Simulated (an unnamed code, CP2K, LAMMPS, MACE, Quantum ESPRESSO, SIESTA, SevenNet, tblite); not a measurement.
# SIESTA on Li+ PF6- in diethyl carbonate and 1,3-dioxolane at 300 K (100 atoms): settings against a plane-wave reference

Wanted: SIESTA inputs and outputs for Li+ PF6- in diethyl carbonate and 1,3-dioxolane at 300 K (100 atoms), checked against a plane-wave reference.

Program: SIESTA 5.4.2. Level of theory: the method is named at each step. Results are calculated unless marked as measured.

**1. The starting structure**

The cell holds 100 atoms: 21 C, 13 O, 42 H, 3 P, 18 F and 3 Li. Cell: a = 10.579 Å, b = 10.579 Å, c = 10.579 Å, α = 90.0°, β = 90.0°, γ = 90.0°. 3 diethyl carbonate, 2 1,3-dioxolane, 3 Li+, 3 PF6- placed at random, at 1.34 g/cm³; overlaps pushed apart, then 10 ps at 550 K with stiff harmonic cages for PF6 and BF4 with UFF radii; Joung-Cheatham ions (J. Phys. Chem. B 112, 9020 (2008)); MMFF94 bonds, angles, torsions, charges and radii (Halgren, J. Comput. Chem. 17, 490 (1996)) in harmonic and 12-6 forms; charges of ions scaled by 0.8. Snapshot after 30 ps at 300 K and fixed volume.

The yardstick, on the same geometry:

```
method                                           : Kohn-Sham DFT, PBE, PAW, plane waves (unnamed code); cutoff 420 eV, Γ point, fermi-dirac smearing of 0.05 eV; PAW set soft_2
r.m.s. force component                           : 0.9538 eV/Å
longest force                                    : 3.206 eV/Å
pressure                                         : 2.823 GPa
gap (highest filled to lowest empty level) : 4.973 eV
SCF cycles                                       : 10
time                                             : 13 s on 4 threads of Arm Neoverse V2, shared host
CPU time                                         : 46 s
```

**2. PBE, DZP, shift 0.01 Ry, mesh 500 Ry**

Method: Kohn-Sham DFT, PBE, PseudoDojo 0.4.1 norm-conserving pseudopotentials (converted to PSML), numerical atomic orbitals (DZP), diagonalisation.

The .psml files are PseudoDojo norm-conserving potentials that we converted to this format, checked against plane waves on the same files for H, C, O, Si, Ge and Ca alone.

Contents of input.fdf:

```
SystemLabel cell
NumberOfAtoms 100
NumberOfSpecies 6
%block ChemicalSpeciesLabel
  1 6 C
  2 8 O
  3 1 H
  4 15 P
  5 9 F
  6 3 Li
%endblock ChemicalSpeciesLabel
LatticeConstant 1.0 Ang
%block LatticeVectors
  10.57902 0.00000 0.00000
  0.00000 10.57902 0.00000
  0.00000 0.00000 10.57902
%endblock LatticeVectors
PAO.BasisSize DZP
PAO.EnergyShift 0.01 Ry
PAO.Polarization.NonPerturbative T
XC.Functional GGA
XC.Authors PBE
MeshCutoff 500 Ry
%block kgrid_Monkhorst_Pack
  1 0 0 0.0
  0 1 0 0.0
  0 0 1 0.0
%endblock kgrid_Monkhorst_Pack
SolutionMethod diagon
OccupationFunction FD
ElectronicTemperature 580 K
SCF.Mixer.Method Pulay
SCF.Mixer.Weight 0.15
SCF.Mixer.History 8
SCF.Mix Hamiltonian
MaxSCFIterations 300
SCF.DM.Tolerance 1e-04
SCF.H.Tolerance 1.0e-3 eV
WriteForces T
Write.HirshfeldPop T
Write.VoronoiPop T
Write.DM F
Write.H F
XML.Write F
AtomicCoordinatesFormat Fractional
%block AtomicCoordinatesAndAtomicSpecies
  0.10581 0.93968 0.11612 1
  0.11143 0.03579 0.01272 1
  0.19625 0.98735 0.91960 2
  0.21722 0.07381 0.83156 1
  0.16877 0.17966 0.82341 2
  0.30568 0.03671 0.74298 2
  0.31861 0.12813 0.64027 1
  0.38990 0.24514 0.68470 1
  0.04139 0.97140 0.19182 3
  0.07044 0.85582 0.07456 3
  0.20043 0.91166 0.14546 3
  0.15320 0.12748 0.04356 3
  0.01791 0.04536 0.96210 3
  0.37334 0.08353 0.56586 3
  0.22578 0.14684 0.59694 3
  0.45422 0.22833 0.76033 3
  0.31460 0.31356 0.70877 3
  0.43660 0.28632 0.60650 3
  0.70849 0.56713 0.86243 1
  0.83304 0.62535 0.82822 1
  0.84975 0.58342 0.70299 2
  0.92136 0.48085 0.68041 1
  0.96066 0.40968 0.76513 2
  0.93286 0.45311 0.55714 2
  0.02456 0.36206 0.52646 1
  0.12682 0.41978 0.44387 1
  0.62787 0.60633 0.81064 3
  0.69839 0.46082 0.84464 3
  0.67484 0.57599 0.96257 3
  0.90243 0.59058 0.89211 3
  0.82824 0.72380 0.83292 3
  0.07011 0.32186 0.60992 3
  0.96224 0.29614 0.46955 3
  0.18682 0.48567 0.49434 3
  0.08275 0.47425 0.36455 3
  0.18633 0.35013 0.41012 3
  0.58589 0.51947 0.43529 1
  0.58179 0.65684 0.47093 1
  0.49489 0.71760 0.38253 2
  0.41848 0.80163 0.44553 1
  0.41895 0.82662 0.55506 2
  0.32604 0.83398 0.36357 2
  0.21755 0.89514 0.40603 1
  0.10585 0.80473 0.40684 1
  0.50434 0.46699 0.45231 3
  0.60528 0.50936 0.33103 3
  0.66664 0.47153 0.49025 3
  0.67938 0.69391 0.45735 3
  0.55579 0.66103 0.57541 3
  0.23541 0.92804 0.50379 3
  0.20608 0.97930 0.34639 3
  0.12364 0.74903 0.32562 3
  0.02238 0.86626 0.38624 3
  0.09204 0.74914 0.49124 3
  0.58920 0.86844 0.13258 1
  0.48687 0.84070 0.03988 1
[... 40 atom lines left out ...]
  0.00023 0.22576 0.23507 5
  0.45762 0.87041 0.74658 6
  0.67424 0.13430 0.24939 6
  0.07172 0.32263 0.86448 6
%endblock AtomicCoordinatesAndAtomicSpecies
```

Launch:

```bash
$ OMP_NUM_THREADS=1 mpirun -np 2 siesta < input.fdf > output.txt
```

The program printed:

```text
Version         : 5.4.2
reinit: System Name:
reinit: System Label: cell
initatom: Reading input for the pseudopotentials and atomic orbitals ----------
Species number:   1 Atomic number:    6 Label: C
Species number:   2 Atomic number:    8 Label: O
Species number:   3 Atomic number:    1 Label: H
Species number:   4 Atomic number:   15 Label: P
Species number:   5 Atomic number:    9 Label: F
Species number:   6 Atomic number:    3 Label: Li
Ground state valence configuration (from tables):   2s02  2p02  3d00  4f00
Ground state valence configuration (from tables):   2s02  2p04  3d00  4f00
Ground state valence configuration (from tables):   1s01  2p00  3d00  4f00
Ground state valence configuration (from tables):   3s02  3p03  3d00  4f00
Ground state valence configuration (from tables):   2s02  2p05  3d00  4f00
Ground state valence configuration (from tables):   2s01  2p00  3d00  4f00
---- Processing specs for species: C
GGA--PBE XC_GGA_X_PBE--XC_GGA_C_PBE pb
---- Processing specs for species: O
GGA--PBE XC_GGA_X_PBE--XC_GGA_C_PBE pb
---- Processing specs for species: H
GGA--PBE XC_GGA_X_PBE--XC_GGA_C_PBE pb
---- Processing specs for species: P
GGA--PBE XC_GGA_X_PBE--XC_GGA_C_PBE pb
---- Processing specs for species: F
GGA--PBE XC_GGA_X_PBE--XC_GGA_C_PBE pb
---- Processing specs for species: Li
GGA--PBE XC_GGA_X_PBE--XC_GGA_C_PBE pb
Semicore shell(s) with  2 electrons included in the valence for Li
Semicore shell(s): 1s
C pseudopotential only contains V_ls up to l=1 -- lmxkb reset.
O pseudopotential only contains V_ls up to l=2 -- lmxkb reset.
H pseudopotential only contains V_ls up to l=1 -- lmxkb reset.
P pseudopotential only contains V_ls up to l=2 -- lmxkb reset.
F pseudopotential only contains V_ls up to l=2 -- lmxkb reset.
Li pseudopotential only contains V_ls up to l=1 -- lmxkb reset.
Using PAO.SplitTailNorm
%block ChemicalSpeciesLabel
    1    6 C                       # Species index, atomic number, species label
[... lines left out ...]
Total number of electrons:   354.000000
[... lines left out ...]
Folding of H and S implicitly performed
Folding of H and S implicitly performed
new_DM -- step:     1
Initializing Density Matrix...
Attempting to read DM from file... Failed...
DM filled with atomic data:
InitMesh: MESH = 144 x 144 x 144 = 2985984
InitMesh: Mesh cutoff (required, used) =   500.000   512.078 Ry
stepf: Fermi-Dirac step function
        iscf     Eharris(eV)        E_KS(eV)     FreeEng(eV)     dDmax    Ef(eV) dHmax(eV)
   scf:    1   -23102.800436   -23146.377594   -23146.377594  1.937854 -5.514769  7.590135
   scf:    2   -23172.158409   -23160.240390   -23160.240390  0.066167 -5.524460  5.082875
   scf:    3   -23172.570605   -23169.718053   -23169.718053  0.120329 -5.611351  2.147643
[...]
scf:   12   -23170.517716   -23170.517713   -23170.517713  0.000156 -5.595420  0.000598
   scf:   13   -23170.517713   -23170.517713   -23170.517713  0.000018 -5.595488  0.000347
SCF Convergence by DM+H criterion
max |DM_out - DM_in|         :     0.0000176016
max |H_out - H_in|      (eV) :     0.0003467289
SCF cycle converged after 13 iterations
Using DM_out to compute the final energy and forces
siesta: E_KS(eV) =           -23170.5177
siesta: E_KS - E_eggbox =    -23170.5177
siesta: Atomic forces (eV/Ang):
     1   -0.119347    0.702534    0.072126
     2   -1.283461    0.704696    0.962882
     3    1.527377   -1.033925   -1.129451
[...]
99    0.696106   -0.054329    0.150666
   100   -0.131706    0.100766    0.263265
----------------------------------------
   Tot   -0.027160    0.026259    0.013982
----------------------------------------
   Max    5.303015
   Res    1.286917    sqrt( Sum f_i^2 / 3N )
----------------------------------------
   Max    5.303015    constrained
Stress tensor Voigt[x,y,z,yz,xz,xy] (kbar):      -56.94      -89.12      -55.12       -0.41       10.59       -1.54
(Free)E + p*V (eV/cell)   -23120.9632
Target enthalpy (eV/cell)   -23170.5177
siesta: Program's energy decomposition (eV):
siesta: Ebs     =     -5545.985163
siesta: Eions   =     37076.454439
siesta: Ena     =      7287.988793
siesta: Ekin    =     15635.653339
siesta: Enl     =     -2756.698758
siesta: DEna    =      -138.321341
siesta: DUscf   =        30.174406
siesta: Ex      =     -5743.971218
siesta: Ec      =      -408.888495
siesta: Exc     =     -6152.859712
siesta: Eharris =    -23170.517713
siesta: Etot    =    -23170.517713
siesta: FreeEng =    -23170.517713
siesta: Final energy (eV):
siesta:  Band Struct. =   -5545.985163
siesta:       Kinetic =   15635.653339
siesta:       Hartree =   15058.127231
siesta:         Exch. =   -5743.971218
siesta:         Corr. =    -408.888495
siesta:   Exch.-corr. =   -6152.859712
siesta:  Ion-electron =  -44350.823566
siesta:       Ion-ion =   -3360.615004
siesta:         Total =  -23170.517713
siesta:         Fermi =      -5.595488
siesta: Stress tensor (static) (eV/Ang**3):
siesta:    -0.035542   -0.000964    0.006607
siesta:    -0.000963   -0.055622   -0.000257
siesta:     0.006607   -0.000257   -0.034400
siesta: Cell volume =       1183.958049 Ang**3
siesta: Pressure (static):
siesta:                Solid            Molecule  Units
siesta:           0.00045586          0.00030257  Ry/Bohr**3
siesta:           0.04185493          0.02778025  eV/Ang**3
siesta:          67.05898897         44.50886074  kBar
    Orbital volume contribution        =          29.328994 eV
    (Free)E + p_basis*V_orbitals       =      -23141.188720 eV
    (Free)Eharris+ p_basis*V_orbitals  =      -23141.188720 eV
Hirshfeld Atomic Populations:
Atom #   charge [q] valence [e]  Species
     1    -0.079229    4.079229  C
     2     0.033274    3.966726  C
     3    -0.019927    6.019927  O
     4     0.254341    3.745659  C
     5    -0.174911    6.174911  O
     6    -0.029779    6.029779  O
[...]
9     0.038653    0.961347  H
    10     0.024633    0.975367  H
    11     0.023734    0.976266  H
[...]
77     0.413419    4.586581  P
    78    -0.109013    7.109013  F
    79    -0.147398    7.147398  F
    80    -0.175927    7.175927  F
[...]
84     0.393275    4.606725  P
[...]
91     0.415252    4.584748  P
[...]
98     0.123859    2.876141  Li
    99     0.088343    2.911657  Li
   100     0.125100    2.874900  Li
--------------------
 Total     0.000033
Voronoi Atomic Populations:
Atom #   charge [q] valence [e]  Species
[...]
67     0.051669    3.948331  C
    68    -0.078240    6.078240  O
    69     0.135232    3.864768  C
    70    -0.089847    6.089847  O
[...]
75     0.023884    0.976116  H
    76     0.003176    0.996824  H
    77     0.502449    4.497551  P
[...]
84     0.486683    4.513317  P
[...]
91     0.492220    4.507780  P
[...]
96    -0.169809    7.169809  F
    97    -0.148480    7.148480  F
    98     0.066150    2.933850  Li
    99     0.026669    2.973331  Li
   100     0.045184    2.954816  Li
--------------------
 Total     0.000033
```

Banners, paths, timers and routine set-up lines are dropped from the logs unmarked, and long logs keep their key lines alone; longer cuts are marked.

Compared with the plane-wave run:

* r.m.s. force component: 1.287 eV/Å
* r.m.s. difference of force components: 608.7 meV/Å
* longest difference of force vectors: 2725 meV/Å
* force difference over r.m.s. force: 63.82 %
* slope of forces against the reference's: 1.207
* correlation of force components: 0.8943
* gap (highest filled to lowest empty level): 4.749 eV
* gap difference: -0.2231 eV
* pressure: 6.706 GPa
* pressure difference: 3.883 GPa

This run lies far from the reference in forces at the same functional.

Length of the force difference by element (eV/Å):

```csv
element,atoms,mean,most
C,21,0.66,1.3
F,18,1.7,2.7
H,42,0.59,0.81
Li,3,0.092,0.17
O,13,1.5,2.7
P,3,0.36,0.63
```

Levels nearest the highest filled one (eV from it): -1.44, -1.34, -1.31, -1.23, -1.14, -0.98, -0.96, -0.93, -0.75, -0.68, -0.53, 0.00, 4.75, 5.13, 5.22, 5.59, 6.22, 6.36, 6.45, 6.55, 6.67, 6.72, 6.81, 6.85.

The surroundings of H63, picked at random, nearest first, numbered as they follow in the input and with coordinates relative to it.

```csv
atom,x,y,z,distance (Å),Hirshfeld charge (e),Fx,Fy,Fz (eV/Å)
H63,0.00,0.00,0.00,0.00,0.02,-1.67,0.21,0.25
C56,0.90,-0.42,-0.39,1.07,0.02,-0.76,-2.67,0.59
H62,0.84,-1.50,-0.56,1.81,0.03,-0.55,-0.26,-0.19
O57,1.23,0.27,-1.62,2.05,-0.07,-1.85,-1.61,-0.31
C55,1.99,-0.12,0.59,2.08,0.03,1.93,-1.12,-0.16
H75,-0.06,2.00,0.95,2.21,0.02,-0.47,-2.14,-1.09
H11,-2.13,0.34,0.73,2.27,0.02,0.67,0.16,0.69
H60,1.72,-0.16,1.65,2.39,0.03,-0.39,0.12,0.51
O59,2.36,1.19,0.15,2.65,-0.06,0.19,1.49,0.01
```

Forces lie 64 % from the reference's.

**3. PBE, SZP, shift 0.01 Ry, mesh 500 Ry**

Method: Kohn-Sham DFT, PBE, PseudoDojo 0.4.1 norm-conserving pseudopotentials (converted to PSML), numerical atomic orbitals (SZP), diagonalisation.

input.fdf: that of step 2 with these lines changed.

```diff
@@ -17,3 +17,3 @@
 %endblock LatticeVectors
-PAO.BasisSize DZP
+PAO.BasisSize SZP
 PAO.EnergyShift 0.01 Ry
```

The program printed:

```text
Version         : 5.4.2
reinit: System Name:
reinit: System Label: cell
initatom: Reading input for the pseudopotentials and atomic orbitals ----------
Species number:   1 Atomic number:    6 Label: C
Species number:   2 Atomic number:    8 Label: O
Species number:   3 Atomic number:    1 Label: H
Species number:   4 Atomic number:   15 Label: P
Species number:   5 Atomic number:    9 Label: F
Species number:   6 Atomic number:    3 Label: Li
Ground state valence configuration (from tables):   2s02  2p02  3d00  4f00
Ground state valence configuration (from tables):   2s02  2p04  3d00  4f00
Ground state valence configuration (from tables):   1s01  2p00  3d00  4f00
Ground state valence configuration (from tables):   3s02  3p03  3d00  4f00
[... lines left out ...]
        iscf     Eharris(eV)        E_KS(eV)     FreeEng(eV)     dDmax    Ef(eV) dHmax(eV)
[... lines left out ...]
SCF Convergence by DM+H criterion
[... lines left out ...]
SCF cycle converged after 13 iterations
[... lines left out ...]
   Max    8.343029
[... lines left out ...]
   Max    8.343029    constrained
Stress tensor Voigt[x,y,z,yz,xz,xy] (kbar):      -69.96     -110.10      -75.72        1.81        6.93        2.68
[... lines left out ...]
siesta: FreeEng =    -23128.544743
[... lines left out ...]
siesta:         Fermi =      -3.682088
[... lines left out ...]
siesta: Pressure (static):
siesta:                Solid            Molecule  Units
siesta:           0.00057959          0.00034360  Ry/Bohr**3
siesta:           0.05321578          0.03154825  eV/Ang**3
siesta:          85.26108022         50.54586326  kBar
    Orbital volume contribution        =          24.939264 eV
    (Free)E + p_basis*V_orbitals       =      -23103.605479 eV
    (Free)Eharris+ p_basis*V_orbitals  =      -23103.605479 eV
Hirshfeld Atomic Populations:
Atom #   charge [q] valence [e]  Species
     1    -0.082626    4.082626  C
     2     0.034303    3.965697  C
     3    -0.025710    6.025710  O
     4     0.245111    3.754889  C
     5    -0.175818    6.175818  O
     6    -0.035308    6.035308  O
[...]
9     0.041004    0.958996  H
    10     0.024688    0.975312  H
    11     0.024826    0.975174  H
[...]
77     0.479997    4.520003  P
    78    -0.126108    7.126108  F
    79    -0.153905    7.153905  F
    80    -0.179550    7.179550  F
[...]
84     0.465790    4.534210  P
[...]
91     0.483703    4.516297  P
[...]
98     0.120935    2.879065  Li
    99     0.086435    2.913565  Li
   100     0.122082    2.877918  Li
--------------------
 Total     0.000019
Voronoi Atomic Populations:
Atom #   charge [q] valence [e]  Species
[...]
67     0.064734    3.935266  C
    68    -0.085318    6.085318  O
    69     0.142318    3.857682  C
    70    -0.093626    6.093626  O
[...]
75     0.019080    0.980920  H
    76     0.001676    0.998324  H
    77     0.634946    4.365054  P
[...]
84     0.622100    4.377900  P
[...]
91     0.624605    4.375395  P
[...]
96    -0.184775    7.184775  F
    97    -0.168193    7.168193  F
    98     0.073191    2.926809  Li
    99     0.035055    2.964945  Li
   100     0.054837    2.945163  Li
--------------------
 Total     0.000019
```

Numbers from this run, and their distance from the reference:

| Item | Value |
| --- | --- |
| r.m.s. force component | 1.803 eV/Å |
| r.m.s. difference of force components | 1292 meV/Å |
| longest difference of force vectors | 6208 meV/Å |
| force difference over r.m.s. force | 135.4 % |
| slope of forces against the reference's | 1.369 |
| correlation of force components | 0.7244 |
| gap (highest filled to lowest empty level) | 4.661 eV |
| gap difference | -0.3115 eV |
| pressure | 8.526 GPa |
| pressure difference | 5.704 GPa |

This is a coarse setting, run to see what it loses.

Against the first run (64 %), the force difference from the reference is 135 %, with 678 basis functions against 943: the smaller basis costs accuracy.

(Continued in part 2 of 2.)

[Also dropped from logs without a mark: logging warnings of Python, and SIESTA's first energy breakdown and zero terms.]

[Logs are printed without paths, hosts, clocks, repeated set-up lines and the standing remarks that a program may print on its own settings, such as how far it seeks lower states.]

[Hosts, paths, dates, database ids (printed as entryN), source tags and the programs' standing remarks are cut or masked in the printed files.]

[The MMFF94 radii named for the starting cell were scaled by 0.96; in molecules described by MMFF94, hydrogen bound to N, O or S took a small fixed 12-6 site in their place.]

[This study's Quantum ESPRESSO runs used version 7.5.]
